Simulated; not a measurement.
Entries from a set of simulations; values are calculated unless marked as measured. Some values are withheld and marked by numbers in brackets.

```json
{"subject": "Polarisability and absorbance of two-dimensional VOF3 (model structure)", "lattice_ang": [[3.8828, 0.0, 0.0], [3.8828, 3.6079, 0.0], [0.0, 0.0, 18.53]], "atoms": [["V", 0.0, 0.0, 0.5], ["F", 0.0, 0.0, 0.5952], ["F", 0.5, 0.0, 0.5], ["F", 0.0, 0.0, 0.4048], ["O", 0.5, 0.5, 0.5]], "method": "DFT, PBE+U, plane-wave PAW, default files, scalar-relativistic, independent-particle optical response without local fields (and 2 further levels or steps)", "program": "unnamed code", "settings_of_one_run": "response mesh 14×14×1, line width 0.15 eV, cutoff 420 eV, Gaussian occupations, smearing width 0.02 eV, geometry relaxed", "cost": "3 runs, 2.7 min in all on 4 threads of Intel Xeon Platinum 8559C (Emerald Rapids), shared host (the runs of this entry)", "notes": "Values taken over the cell’s volume include its vacuum. Excitons and phonon-assisted transitions are missing, and so are local fields. The run has no spin polarisation. A start with parallel moments lost them; other magnetic orders weren’t tried.", "results": {"gap_on_the_path": "0.830 eV", "static_polarisability_along_x": "0.922 Å", "onset_0p5_absorbance_or_the_direct_gap_if_higher": "[1]", "strongest_absorbance_peak": "7.47 eV", "peak_absorbance": "10.0 %"}}
```

Q: Give the missing entries.

[1] onset (0.5 % absorbance, or the direct gap if higher) (VOF3 (model structure)): 2.51 eV. The absorbance passes 0.5 % only at 2.51 eV, 1.21 eV above the least direct gap: the lowest transitions are weak or forbidden for this polarisation, or few states take part.

[Logs are printed without paths, hosts, clocks, repeated set-up lines and the standing remarks that a program may print on its own settings, such as how far it seeks lower states.]

[Hosts, paths, dates, database ids (printed as entryN), source tags and the programs' standing remarks are cut or masked in the printed files.]
